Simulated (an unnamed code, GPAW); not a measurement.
## Accuracy in the optics of CrTeSe (model structure)

Aim: to see which settings the spectrum of CrTeSe (model structure) depends on. The structure is a model built here, which may or may not match a known phase. The cell is first relaxed with the unnamed code.

Program: GPAW 26.7.0. Level of theory: DFT, LDA, plane-wave PAW (GPAW data sets), scalar-relativistic, RPA, optical limit. Results are calculated unless marked as measured.

**1. The structure**

The cell holds 3 atoms: 1 Te, 1 Se and 1 Cr. Its edges and angles: a = 3.712 Å, b = 3.712 Å, c = 29.707 Å, α = 90.0°, β = 90.0°, γ = 120.0°. The Te of the upper face replaced by Se in a single layer of CrTe2. Vacuum lies along c. The height across the vacuum is the one that the program set for its solve, not the one typed.

**2. Relaxation**

Spectra hang on bond lengths, so the cell is first brought to its minimum.

This step: DFT, LDA, plane-wave PAW, default files, scalar-relativistic, relaxation (unnamed code).

Input file input.yaml:

```yaml
crystal:
  lattice:
    - [3.7124528293, 2.9e-09, 0.0]
    - [-1.8562264172, 3.2150784591, 0.0]
    - [0.0, 0.0, 19.07343433]
  atoms:
    - { symbol: Te, position: [0.0, 0.0, 0.42257662] }
    - { symbol: Se, position: [0.6666666667, 0.3333333333, 0.57742338] }
    - { symbol: Cr, position: [0.3333333333, 0.6666666667, 0.5], spin: 3.0 }
  periodic: [true, true, false]
magnetization:
  spin_polarized: true
kpoints:
  mp_grid: { grid: [7, 7, 1] }
scf:
  occupations: { method: fermi_dirac, width: 0.05 }
hamiltonian:
  xc: lda
output:
  forces: true
  stress: true
relax:
  f_tol: 0.02
  max_steps: 50
  cell: {}
```

Command:

```console
$ dft run input.yaml --threads 1 --pin off --max-ram 4096MiB --backend cpu --events-out ev --progress --plain --runs-dir out
```

Numbers of over 12 decimals in the logs are rounded to 6 here.

The log of the run:

```text
[...]
cell:  # Å, volume = 309.6621 Å³
    - [3.469364, 2.7308970902904246e-9, 0]
    - [-1.734682, 3.004558, 0]
    - [0, 0, 29.706919]
  atoms:
    - { symbol: Te, position: [0, 0, 0.266313] }
    - { symbol: Se, position: [0.666667, 0.333333, 0.370308] }
    - { symbol: Cr, position: [0.333333, 0.666667, 0.326460] }
[key lines of the parts left out:]
SCF converged after 9 iterations
Magnetization: 2.3235 μB (24.1617 up, 21.8383 down)
Free energy (F): -15534.014441 eV
Fermi energy:    -5.222836 eV
P = ½ c Tr σ = -0.0317 N/m
```

Elapsed: 2.1 min, on 1 thread of Arm Neoverse V1, shared host; peak memory 0.57 GiB.

With the open boundary the program solves in a cell lengthened to 29.7 Å along the normal; volumes below are of that cell.

Step by step:

| step | energy less that of the first step (eV) | largest force component (eV/Å) | volume (Å³) |
| --- | --- | --- | --- |
| 1 | 0.0000 | 1.9016 | 354.58 |
| 2 | -0.4694 | 0.2505 | 326.09 |
| 3 | -0.4982 | 0.4053 | 307.63 |
| 4 | -0.5053 | 0.0734 | 309.25 |
| 5 | -0.5055 | 0.0251 | 309.47 |
| 6 | -0.5056 | 0.0006 | 309.66 |
| 7* | -0.5035 | 0.0007 | 309.66 |

Relaxation steps marked * repeat the geometry before them on a plane-wave basis chosen anew for their cell, so energy and pressure can jump there.

The run keeps the 6 symmetry operations that it works with, so distortions that break them were not tested.

| cell as run | before | after | change |
| --- | --- | --- | --- |
| a (Å) | 3.712 | 3.469 | -6.5 % |
| b (Å) | 3.712 | 3.469 | -6.5 % |

The atoms that moved most (Å, along periodic axes as changes of fractional coordinates times the final cell, across vacuum about the mean position):

| atom | dx | dy | dz | length |
| --- | --- | --- | --- | --- |
| Cr3 | 0.000 | 0.000 | 0.161 | 0.161 |
| Te1 | 0.000 | 0.000 | -0.149 | 0.149 |
| Se2 | 0.000 | 0.000 | -0.013 | 0.013 |

The relaxed structure:

```cif
data_structure
_symmetry_space_group_name_H-M 'P 1'
_symmetry_Int_Tables_number 1
_cell_length_a 3.4694
_cell_length_b 3.4694
_cell_length_c 29.7069
_cell_angle_alpha 90.000
_cell_angle_beta 90.000
_cell_angle_gamma 120.000
_cell_volume 309.66
loop_
_atom_site_label
_atom_site_type_symbol
_atom_site_fract_x
_atom_site_fract_y
_atom_site_fract_z
_atom_site_occupancy
Te1 Te 0.00000 0.00000 0.26631 1
Se2 Se 0.66667 0.33333 0.37031 1
Cr3 Cr 0.33333 0.66667 0.32646 1
```

The relaxation ends with a largest force component of 7.2e-4 eV/Å.

**3. Ground state**

The self-consistent density comes first; it also tells whether there is a gap, which decides the occupations and the need for a Drude term.

This step: DFT, LDA, plane-wave PAW (GPAW data sets), scalar-relativistic, ground state (GPAW 26.7.0).

The cell differs from the one that the last finished run ended in (c 29.707 → 19.073 Å).

Input file gs.py:

```python
from ase import Atoms
from ase.dft.bandgap import bandgap
from gpaw import GPAW, PW, FermiDirac

atoms = Atoms(['Te', 'Se', 'Cr'],
              cell=[[3.469364472114, 0.000000002707, 0.000000000000],
                    [-1.734682238401, 3.004557766484, 0.000000000000],
                    [0.000000000000, 0.000000000000, 19.073434330000]],
              scaled_positions=[[0.000000000000, 1.000000000000, 0.419013864600],
                                [0.666666666667, 0.333333333333, 0.580986135400],
                                [0.333333333333, 0.666666666667, 0.512692223900]],
              pbc=[True, True, False])
atoms.set_initial_magnetic_moments([0.0, 0.0, 3.0])
atoms.calc = GPAW(mode=PW(500), xc='LDA', kpts={'size': (7, 7, 1), 'gamma': True},
                  occupations=FermiDirac(0.05), maxiter=150, txt='gs.txt')
print('energy (eV)', atoms.get_potential_energy())
print('Fermi level (eV)', atoms.calc.get_fermi_level())
print('valence electrons', atoms.calc.get_number_of_electrons())
print('gap (eV)', bandgap(atoms.calc, output=None)[0])
print('direct gap (eV)', bandgap(atoms.calc, direct=True, output=None)[0])
print('moments', atoms.get_magnetic_moments().round(3).tolist())
atoms.calc.write('gs.gpw')
```

Command:

```console
$ OMP_NUM_THREADS=1 python gs.py
```

The log of the run:

```text
__  _  _
 | _ |_)|_||  |
 |__||  | ||/\| - 26.7.0

Versions:
  Python: 3.12.14
  ASE:    3.29.0
  Numpy:  2.5.5
  Scipy:  1.18.1
  Libxc:  7.0.0

Input parameters:
  mode=PW(ecut=500.0),
  kpts=MonkhorstPack(size=(7, 7, 1), gamma=True),
  maxiter=150,
  occupations=Occupations(name='fermi-dirac', width=0.05, fixmagmom=False),
  xc=XC(name='LDA')

Diagonalizing LCAO Hamiltonian
Converting LCAO to pw mode

[...]
|         14 |         3.735 |     0.000 |         3.751 |     0.000 |
|        ... |               |           |               |           |
|         16 |         4.889 |     0.000 |         5.063 |     0.000 |

No gap
No difference between direct/indirect transitions
vacuum-level: 3.991  # V

--- standard output ---
energy (eV) -19.130114
Fermi level (eV) -1.261477
valence electrons 18.0
gap (eV) 0.0
direct gap (eV) 0.0
moments [-0.1, -0.067, 2.314]
[key lines of the parts left out:]
Converged in 19 steps
Free energy:     -19.137286
dipole moment: (-7.185511, -13.042612, -0.021605)  # |e|*Ang
```

Numbers from this step:

| Quantity | Value |
| --- | --- |
| energy | -19.13 eV |
| Fermi energy | -1.261 eV |
| electrons | 18 |
| site moments | -0.1, -0.067, 2.314 μB |

There are states at the Fermi level within the smearing, so the occupations stay smeared and the carriers get a Drude term.

**4. Bands for the response**

At the fixed density, many empty bands are solved on the mesh of the response, since the spectrum sums over them.

This step: DFT, LDA, plane-wave PAW (GPAW data sets), scalar-relativistic, bands at fixed density (GPAW 26.7.0).

Input file nscf.py:

```python
from ase.dft.bandgap import bandgap
from gpaw import GPAW, FermiDirac

calc = GPAW('gs.gpw').fixed_density(kpts={'size': (30, 30, 1), 'gamma': True}, nbands=50, convergence={'bands': 44},
                                    occupations=FermiDirac(0.05), txt='nscf.txt')
print('gap (eV)', bandgap(calc, output=None)[0])
print('direct gap (eV)', bandgap(calc, direct=True, output=None)[0])
print('top band over the Fermi level (eV)', min(calc.get_eigenvalues(kpt=k)[43] for k in range(len(calc.get_ibz_k_points()))) - calc.get_fermi_level())
calc.write('full.gpw', mode='all')
```

Command:

```console
$ OMP_NUM_THREADS=1 python nscf.py
```

The log of the run:

```text
Diagonalizing LCAO Hamiltonian
Converting LCAO to pw mode
convergence criteria:
- Maximum integral of absolute [eigenst]ate change: 4e-08 eV^2 / valence electron
maximum number of iterations: 150

SCF iterations
|iter     |      energy | eigst |  dens |  magmom |
|iter:   1||             | +3.62 |       |  +2.3245|
|iter:   2||             | +2.29 |       |  +2.3245|
|iter:   3||             | +1.63 |       |  +2.3245|
[...]
|iter:  15||             | -6.89 |       |  +2.3245|
|iter:  16||             | -7.27 |       |  +2.3245|
|iter:  17||             | -7.55c|       |  +2.3245|
SCF steps: 17
  __  _  _
 | _ |_)|_||  |
 |__||  | ||/\| - 26.7.0

Versions:
  Python: 3.12.14
  ASE:    3.29.0
  Numpy:  2.5.5
  Scipy:  1.18.1
  Libxc:  7.0.0

Input parameters:
  mode=PW(ecut=500.0),
  convergence={'bands': 44},
  gpts=array([ 18,  18, 100]),
  kpts=MonkhorstPack(size=(30, 30, 1), gamma=True),
  maxiter=150,
  nbands=50,
  occupations=Occupations(name='fermi-dirac', width=0.05, fixmagmom=False),
  parallel={},
  xc=XC(name='LDA')

--- standard output ---
gap (eV) 0.0
direct gap (eV) 0.0
top band over the Fermi level (eV) 16.009020
```

**5. Dielectric function, RPA**

Transitions between filled and empty bands, summed over the zone, give the optical response, so mesh, band count and broadening shape it.

The induced potential is part of this response.

This step: DFT, LDA, plane-wave PAW (GPAW data sets), scalar-relativistic, RPA, optical limit (GPAW 26.7.0).

Input file df.py:

```python
from gpaw.response.df import DielectricFunction

df = DielectricFunction('full.gpw', frequencies={'type': 'nonlinear', 'domega0': 0.03, 'omega2': 8},
                        ecut=50,
                        eta=0.15,
                        nbands=44,
                        truncation='2D',
                        rate=0.03,
                        txt='df.txt')
for direction in ['x', 'z']:
    df.get_polarizability(xc='RPA', direction=direction, filename=f'df_{direction}.csv')
```

Command:

```console
$ OMP_NUM_THREADS=1 python df.py
```

The log of the run:

```text
Using integrator: PointIntegrator
NonLinearFrequencyDescriptor(from 0.000 to 32.976 eV, 407 points)
Nonperiodic BCs:  [False False  True]
Using integrator: PointIntegrator
NonLinearFrequencyDescriptor(from 0.000 to 32.976 eV, 407 points)
Nonperiodic BCs:  [False False  True]
Using integrator: PointIntegrator

Calculating chi0 body with:
    Ground state adapter containing:
    Number of spins: 2
    Number of kpoints: 900
    Number of irreducible kpoints: 91
    Number of completely occupied states: 6
    Number of partially occupied states: 11

[...]
Integral kind: spectral function wings

Calculating drude chi0 with:
    Number of frequency points:407
    Plasma frequency decay rate: 0.03 eV

    Ground state adapter containing:
    Number of spins: 2
    Number of kpoints: 900
    Number of irreducible kpoints: 91
    Number of completely occupied states: 6
    Number of partially occupied states: 11

Symmetries of q_c:
    Direct symmetries (Uq -> q): 6
    Indirect symmetries (TUq -> q): 6
In total 12 allowed symmetries.

91 groups of equivalent kpoints. 89.888889% reduction.

Integral kind: intraband
Plasma frequency:
[[1.99-0.j 0.  +0.j 0.  +0.j]
 [0.  +0.j 1.99-0.j 0.  +0.j]
 [0.  +0.j 0.  +0.j 0.03-0.j]]
```

This step gave:

- strongest absorbance peak: 9.756 eV
- peak absorbance: 13.72 %

The absorbance of the free sheet, E ∥ x has structure finer than the step of the table below, so its rows give means over 0.5 eV, whole bins alone (the curve runs from 0.305 to 15.9 eV). Peaks (eV: height): 2.39: 10.6, 4.38: 10.1, 7.61: 10.6, 9.75: 13.7, 13.69: 12.4.

Absorbance of the free sheet, E ∥ x against photon energy; means over each step:

| photon energy (eV) | absorbance of the free sheet, E ∥ x (%) |
| --- | --- |
| 1.0 | 6.95 |
| 1.5 | 8.53 |
| 2.0 | 8.38 |
| 2.5 | 10.2 |
| 3.0 | 9.43 |
| 3.5 | 8.89 |
| 4.0 | 8.77 |
| 4.5 | 9.48 |
| 5.0 | 7.90 |
| 5.5 | 7.34 |
| 6.0 | 6.18 |
| 6.5 | 6.72 |
| 7.0 | 9.52 |
| 7.5 | 10.5 |
| 8.0 | 9.14 |
| 8.5 | 9.86 |
| 9.0 | 12.1 |
| 9.5 | 13.6 |
| 10.0 | 13.2 |
| 10.5 | 11.4 |
| 11.0 | 9.68 |
| 11.5 | 8.94 |
| 12.0 | 9.85 |
| 12.5 | 9.90 |
| 13.0 | 11.1 |
| 13.5 | 12.1 |
| 14.0 | 11.5 |
| 14.5 | 9.81 |
| 15.0 | 9.52 |
| 15.5 | 8.78 |

**6. Broadening, 0.3 eV**

The broadening is typed; it stands in for lifetimes and for the finite mesh, and it sets peak heights.

Edit df.py of step 5 so:

```diff
@@ -4,3 +4,3 @@
                         ecut=50,
-                        eta=0.15,
+                        eta=0.3,
                         nbands=44,
@@ -9,3 +9,3 @@
                         txt='df.txt')
-for direction in ['x', 'z']:
+for direction in ['x']:
     df.get_polarizability(xc='RPA', direction=direction, filename=f'df_{direction}.csv')
```

Command:

```console
$ OMP_NUM_THREADS=1 python df.py
```

The log of the run:

```text
Using integrator: PointIntegrator
NonLinearFrequencyDescriptor(from 0.000 to 32.976 eV, 407 points)
Nonperiodic BCs:  [False False  True]
Using integrator: PointIntegrator
NonLinearFrequencyDescriptor(from 0.000 to 32.976 eV, 407 points)
Nonperiodic BCs:  [False False  True]
Using integrator: PointIntegrator

Calculating chi0 body with:
    Ground state adapter containing:
    Number of spins: 2
    Number of kpoints: 900
    Number of irreducible kpoints: 91
    Number of completely occupied states: 6
    Number of partially occupied states: 11

[...]
Integral kind: spectral function wings

Calculating drude chi0 with:
    Number of frequency points:407
    Plasma frequency decay rate: 0.03 eV

    Ground state adapter containing:
    Number of spins: 2
    Number of kpoints: 900
    Number of irreducible kpoints: 91
    Number of completely occupied states: 6
    Number of partially occupied states: 11

Symmetries of q_c:
    Direct symmetries (Uq -> q): 6
    Indirect symmetries (TUq -> q): 6
In total 12 allowed symmetries.

91 groups of equivalent kpoints. 89.888889% reduction.

Integral kind: intraband
Plasma frequency:
[[1.99-0.j 0.  +0.j 0.  +0.j]
 [0.  +0.j 1.99-0.j 0.  +0.j]
 [0.  +0.j 0.  +0.j 0.03-0.j]]
```

This step gave:

* strongest absorbance peak: 9.677 eV
* peak absorbance: 13.03 %

The absorbance of the free sheet has structure finer than the step of the table below, so its rows give means over 0.5 eV, whole bins alone (the curve runs from 0.305 to 15.9 eV). Peaks (eV: height): base run 2.39: 10.6, 4.38: 10.1, 7.61: 10.6, 9.75: 13.7, 13.69: 12.4; broadening, 0.3 eV 2.47: 9.58, 9.68: 13.0, 13.60: 11.7.

The runs together. Absorbance of the free sheet against photon energy; means over each step:

| photon energy (eV) | base run (%) | broadening, 0.3 eV (%) |
| --- | --- | --- |
| 1.0 | 6.95 | 6.00 |
| 1.5 | 8.53 | 7.83 |
| 2.0 | 8.38 | 8.31 |
| 2.5 | 10.2 | 9.46 |
| 3.0 | 9.43 | 9.22 |
| 3.5 | 8.89 | 8.88 |
| 4.0 | 8.77 | 8.83 |
| 4.5 | 9.48 | 9.03 |
| 5.0 | 7.90 | 8.06 |
| 5.5 | 7.34 | 7.43 |
| 6.0 | 6.18 | 6.69 |
| 6.5 | 6.72 | 7.21 |
| 7.0 | 9.52 | 9.15 |
| 7.5 | 10.5 | 9.99 |
| 8.0 | 9.14 | 9.43 |
| 8.5 | 9.86 | 10.0 |
| 9.0 | 12.1 | 11.8 |
| 9.5 | 13.6 | 12.9 |
| 10.0 | 13.2 | 12.6 |
| 10.5 | 11.4 | 11.3 |
| 11.0 | 9.68 | 9.93 |
| 11.5 | 8.94 | 9.33 |
| 12.0 | 9.85 | 9.80 |
| 12.5 | 9.90 | 10.1 |
| 13.0 | 11.1 | 10.9 |
| 13.5 | 12.1 | 11.6 |
| 14.0 | 11.5 | 11.1 |
| 14.5 | 9.81 | 9.93 |
| 15.0 | 9.52 | 9.41 |
| 15.5 | 8.78 | 8.75 |

The strongest peak goes from 9.76 to 9.68 eV.

**7. A changed input**

In this try the input is made faulty on purpose, to show what that does.

Input file df.py:

```python
from gpaw.response.df import DielectricFunction

df = DielectricFunction('full.gpw', frequencies={'type': 'nonlinear', 'domega0': 0.03, 'omega2': 8},
                        ecut=50,
                        eta=0.15,
                        nbands=44,
                        rate=0.03,
                        txt='df.txt')
for direction in ['z']:
    df.get_dielectric_function(xc='RPA', direction=direction, filename=f'df_{direction}.csv')
```

Command:

```console
$ OMP_NUM_THREADS=1 python df.py
```

The log of the run:

```text
Using integrator: PointIntegrator
NonLinearFrequencyDescriptor(from 0.000 to 32.976 eV, 407 points)
Nonperiodic BCs:  [False False  True]
Using integrator: PointIntegrator
NonLinearFrequencyDescriptor(from 0.000 to 32.976 eV, 407 points)
Nonperiodic BCs:  [False False  True]
Using integrator: PointIntegrator

Calculating chi0 body with:
    Ground state adapter containing:
    Number of spins: 2
    Number of kpoints: 900
    Number of irreducible kpoints: 91
    Number of completely occupied states: 6
    Number of partially occupied states: 11

    Linear response parametrization:
    q_c: [0.0, 0.0, 0.0]
    Number of frequency points: 407
    Planewave cutoff: 50.0
    Number of bands: 44
    Number of planewaves: 129
    Broadening (eta): 0.15

Integrating chi0 body.

Symmetries of q_c:
    Direct symmetries (Uq -> q): 6
    Indirect symmetries (TUq -> q): 6
In total 12 allowed symmetries.

91 groups of equivalent kpoints. 89.888889% reduction.

Integral kind: spectral function

Calculating chi0 optical extensions with:
    Ground state adapter containing:
    Number of spins: 2
    Number of kpoints: 900
    Number of irreducible kpoints: 91
    Number of completely occupied states: 6
    Number of partially occupied states: 11

    Linear response parametrization:
    Number of frequency points: 407
    Planewave cutoff: 50.0
    Number of bands: 44
    Number of planewaves: 129
    Broadening (eta): 0.15
Integrating chi0 head and wings.

Symmetries of q_c:
    Direct symmetries (Uq -> q): 6
    Indirect symmetries (TUq -> q): 6
In total 12 allowed symmetries.

91 groups of equivalent kpoints. 89.888889% reduction.

Integral kind: spectral function wings

Calculating drude chi0 with:
    Number of frequency points:407
    Plasma frequency decay rate: 0.03 eV

    Ground state adapter containing:
    Number of spins: 2
    Number of kpoints: 900
    Number of irreducible kpoints: 91
    Number of completely occupied states: 6
    Number of partially occupied states: 11

Symmetries of q_c:
    Direct symmetries (Uq -> q): 6
    Indirect symmetries (TUq -> q): 6
In total 12 allowed symmetries.

91 groups of equivalent kpoints. 89.888889% reduction.

Integral kind: intraband
Plasma frequency:
[[1.99-0.j 0.  +0.j 0.  +0.j]
 [0.  +0.j 1.99-0.j 0.  +0.j]
 [0.  +0.j 0.  +0.j 0.03-0.j]]
```

The run finished. A setting was moved off its sound value on purpose, so it serves as a test and not as the result.

The fault put into the input: no Coulomb truncation for a sheet.

The cure is to go back to the base run's input.

(Continued in part 2 of 2.)

[Machine, clock and banner lines and Python warnings are left out of the logs.]

[Logs are printed without paths, hosts, clocks, repeated set-up lines and the standing remarks that a program may print on its own settings, such as how far it seeks lower states.]

[Hosts, paths, dates, database ids (printed as entryN), source tags and the programs' standing remarks are cut or masked in the printed files.]
